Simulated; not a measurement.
**Sensitivity of the G0W0 gap of BaTiO3 (Barioperovskite)**

Aim: change settings of a G0W0 run on BaTiO3 (Barioperovskite) and see what moves.

Method: G0W0 on LDA, plane waves, PAW; PAW set soft_1.

Report form: the programs' logs are mostly left out.

## (1) Starting point

Symmetry: Amm2, No. 38, orthorhombic system. Conventional cell: a = 3.986 Å, b = 5.674 Å, c = 5.690 Å, α = 90.00°, β = 90.00°, γ = 90.00°. Nearest to Ba lie 12 O at 2.77 to 2.92 Å. Ti has 6 O at 1.93 to 2.09 Å nearest. O has 2 Ti at 2.00 Å and 4 Ba at 2.77 to 2.92 Å nearest. O has 2 Ti at 1.93 to 2.09 Å and 4 Ba at 2.81 to 2.84 Å nearest. Farther neighbours and most contacts between anions are not listed.

The cell and positions come from the Crystallography Open Database and are kept as given unless a step says otherwise. Spin-orbit coupling is left out unless a step names it.

## (2) The base run: 4×4×4 mesh, 146 empty bands, screening to 100 eV, PAW set soft_1 files

Now the one-shot GW correction: screening in the RPA, then the self-energy of the levels asked for. This step takes PAW set soft_1 files.

The input, input.yaml:

```yaml
crystal:
  lattice:
    - [3.9855, 0.0, 0.0]
    - [0.0, 2.8369, 2.84515]
    - [0.0, -2.8369, 2.84515]
  atoms:
    - { symbol: Ba, position: [0.0, 0.0, 0.0] }
    - { symbol: Ti, position: [0.5, 0.5124, 0.5124] }
    - { symbol: O, position: [0.0, 0.4874, 0.4874] }
    - { symbol: O, position: [0.5, 0.50524, 0.99184] }
    - { symbol: O, position: [0.5, 0.99184, 0.50524] }
kpoints:
  mp_grid: { grid: [4, 4, 4] }
hamiltonian:
  xc: lda
  pseudopotentials: { kind: paw, paw: { folder: soft_1 }, xc_functional: pbe }
scf:
  occupations: { method: fixed }
gw:
  n_empty_bands: 146
  ecut_chi: 100
  qp_bands: [v2, c2]
  qp_kpoints: band_edges
  screening: { model: contour_deformation }
```

Run with:

```console
$ dft run input.yaml --threads 2 --pin off --max-ram 73728MiB --backend cuda --events-out ev --progress --plain --runs-dir out --devices 1 --max-vram 13GiB
```

Wall time 7.9 s (1 × NVIDIA H100 80GB HBM3 (shared by 6 runs) with 2 threads of AMD EPYC 7R13 (Zen 3), shared host); peak memory 1.2 GiB.

Numbers from this step:

```yaml
bands_summed: 166
rpa_eps_infinity_on_this_mesh_eigenvalues: 6.556, 6.620, 6.686
plane_waves_in_the_screening_matrix: 147
q_points_in_the_mesh: 64
g0w0_gap_on_the_mesh: 3.405 eV
k_of_the_valence_top: -0.5, -0.5, -0.5
k_of_the_conduction_bottom: 0, 0, 0
starting_gap_on_the_mesh: 1.822 eV
z_at_the_valence_top: 0.7147
z_at_the_conduction_bottom: 0.7349
least_direct_g0w0_gap_on_the_computed_points: 3.546 eV
```

The gap on the mesh goes from 1.82 eV to 3.40 eV, a correction of +1.58 eV. Between the two edge states, bare exchange in place of the xc potential would open the gap by 12.80 eV, and correlation takes back 11.21 eV.

## (3) Variant: potentials

Other atomic data (norm-conserving) test the pseudisation: the cutoff goes from 420 to 1142.88 eV, with the same valence electrons.

This step: G0W0 on LDA, plane waves, norm-conserving pseudopotentials.

input.yaml: that of step 2 with these lines changed.

```diff
@@ -15,3 +15,3 @@
   xc: lda
-  pseudopotentials: { kind: paw, paw: { folder: soft_1 }, xc_functional: pbe }
+  pseudopotentials: { kind: nc }
 scf:
```

Elapsed: 22 s, on 1 × NVIDIA H100 80GB HBM3 (shared by 6 runs) with 2 threads; peak memory 1.5 GiB; 27 s of CPU time.

The G0W0 gap on the mesh is 3.453 eV.

Against the base:

```
setting            base          variant
  files  PAW set soft_1  norm-conserving
```

```
                                    quantity  variant   base
                    starting gap on the mesh    1.838  1.822
                        G0W0 gap on the mesh    3.453  3.405
least direct G0W0 gap on the computed points    3.607  3.546
                        Z at the valence top    0.715  0.715
                  Z at the conduction bottom    0.736  0.735
```

## (4) Variant: potentials

This step: G0W0 on LDA, plane waves, PAW.

input.yaml: that of step 3 with these lines changed.

```diff
@@ -15,3 +15,3 @@
   xc: lda
-  pseudopotentials: { kind: nc }
+  pseudopotentials: { kind: paw, source: dft }
 scf:
```

It took 23 s on 1 × NVIDIA H100 80GB HBM3 (shared by 6 runs) with 2 threads; peak memory 1.4 GiB.

The G0W0 gap on the mesh is 3.399 eV.

Against the base:

```
setting            base   variant
  files  PAW set soft_1  hard PAW
```

```
                                    quantity  variant   base
                    starting gap on the mesh    1.814  1.822
                        G0W0 gap on the mesh    3.399  3.405
least direct G0W0 gap on the computed points    3.549  3.546
                        Z at the valence top    0.715  0.715
                  Z at the conduction bottom    0.735  0.735
```

## (5) Variant: frequency model

A plasmon pole stands in for the full frequency dependence of the screening; this run shows what that costs in accuracy.

This step: G0W0 on LDA, plane waves, PAW; PAW set soft_1.

input.yaml: that of step 4 with these lines changed.

```diff
@@ -15,3 +15,3 @@
   xc: lda
-  pseudopotentials: { kind: paw, source: dft }
+  pseudopotentials: { kind: paw, paw: { folder: soft_1 }, xc_functional: pbe }
 scf:
@@ -23,2 +23,2 @@
   qp_kpoints: band_edges
-  screening: { model: contour_deformation }
+  screening: { model: godby_needs }
```

Elapsed: 19 s, on 1 × NVIDIA H100 80GB HBM3 (shared by 6 runs) with 2 threads; peak memory 1.2 GiB; 20 s of CPU time.

The G0W0 gap on the mesh is 3.436 eV.

Against the base:

```
        setting                 base       variant
frequency model  contour deformation  plasmon pole
```

```
                                    quantity  variant   base
                    starting gap on the mesh    1.822  1.822
                        G0W0 gap on the mesh    3.436  3.405
least direct G0W0 gap on the computed points    3.574  3.546
                        Z at the valence top    0.761  0.715
                  Z at the conduction bottom    0.777  0.735
```

## (6) Outcome

```json
{
  "base": "3.40 eV, 7.9 s",
  "potentials": "3.40 eV, 23 s",
  "frequency model": "3.44 eV, 19 s"
}
```

**Reading.** Potentials: the gap moves by +0.05 eV and the time by a factor of 2.8 (the plane-wave cutoff goes from 420 to 1142.88 eV). Potentials: the gap moves by −0.01 eV and the time by a factor of 2.9 (the plane-wave cutoff goes from 420 to 930 eV). Frequency model: the gap moves by +0.03 eV and the time by a factor of 2.4. All runs here use a coarse mesh and modest cutoffs; they test settings and are not final values. The 4×4×4 mesh is coarse for this cell (its supercell is 16 Å along the shortest edge). The RPA ε∞ on it, from the LDA start, is 6.56, 6.62 and 6.69; such meshes misread the long-range screening, most where the gap is narrow. The many-body steps are scalar-relativistic: spin-orbit coupling is not in them.

[Paths, hosts, dates, memory and timing lines, banners, echoed tables and standing remarks are left out of the program output.]

[Logs are printed without paths, hosts, clocks, repeated set-up lines and the standing remarks that a program may print on its own settings, such as how far it seeks lower states.]

[Runs of the session that timed out or met a known fault of the program may be left out.]

[Cells called generated may have been cut or substituted from an entry of the Crystallography Open Database or the Materials Project.]

[Hosts, paths, dates, database ids (printed as entryN), source tags and the programs' standing remarks are cut or masked in the printed files.]
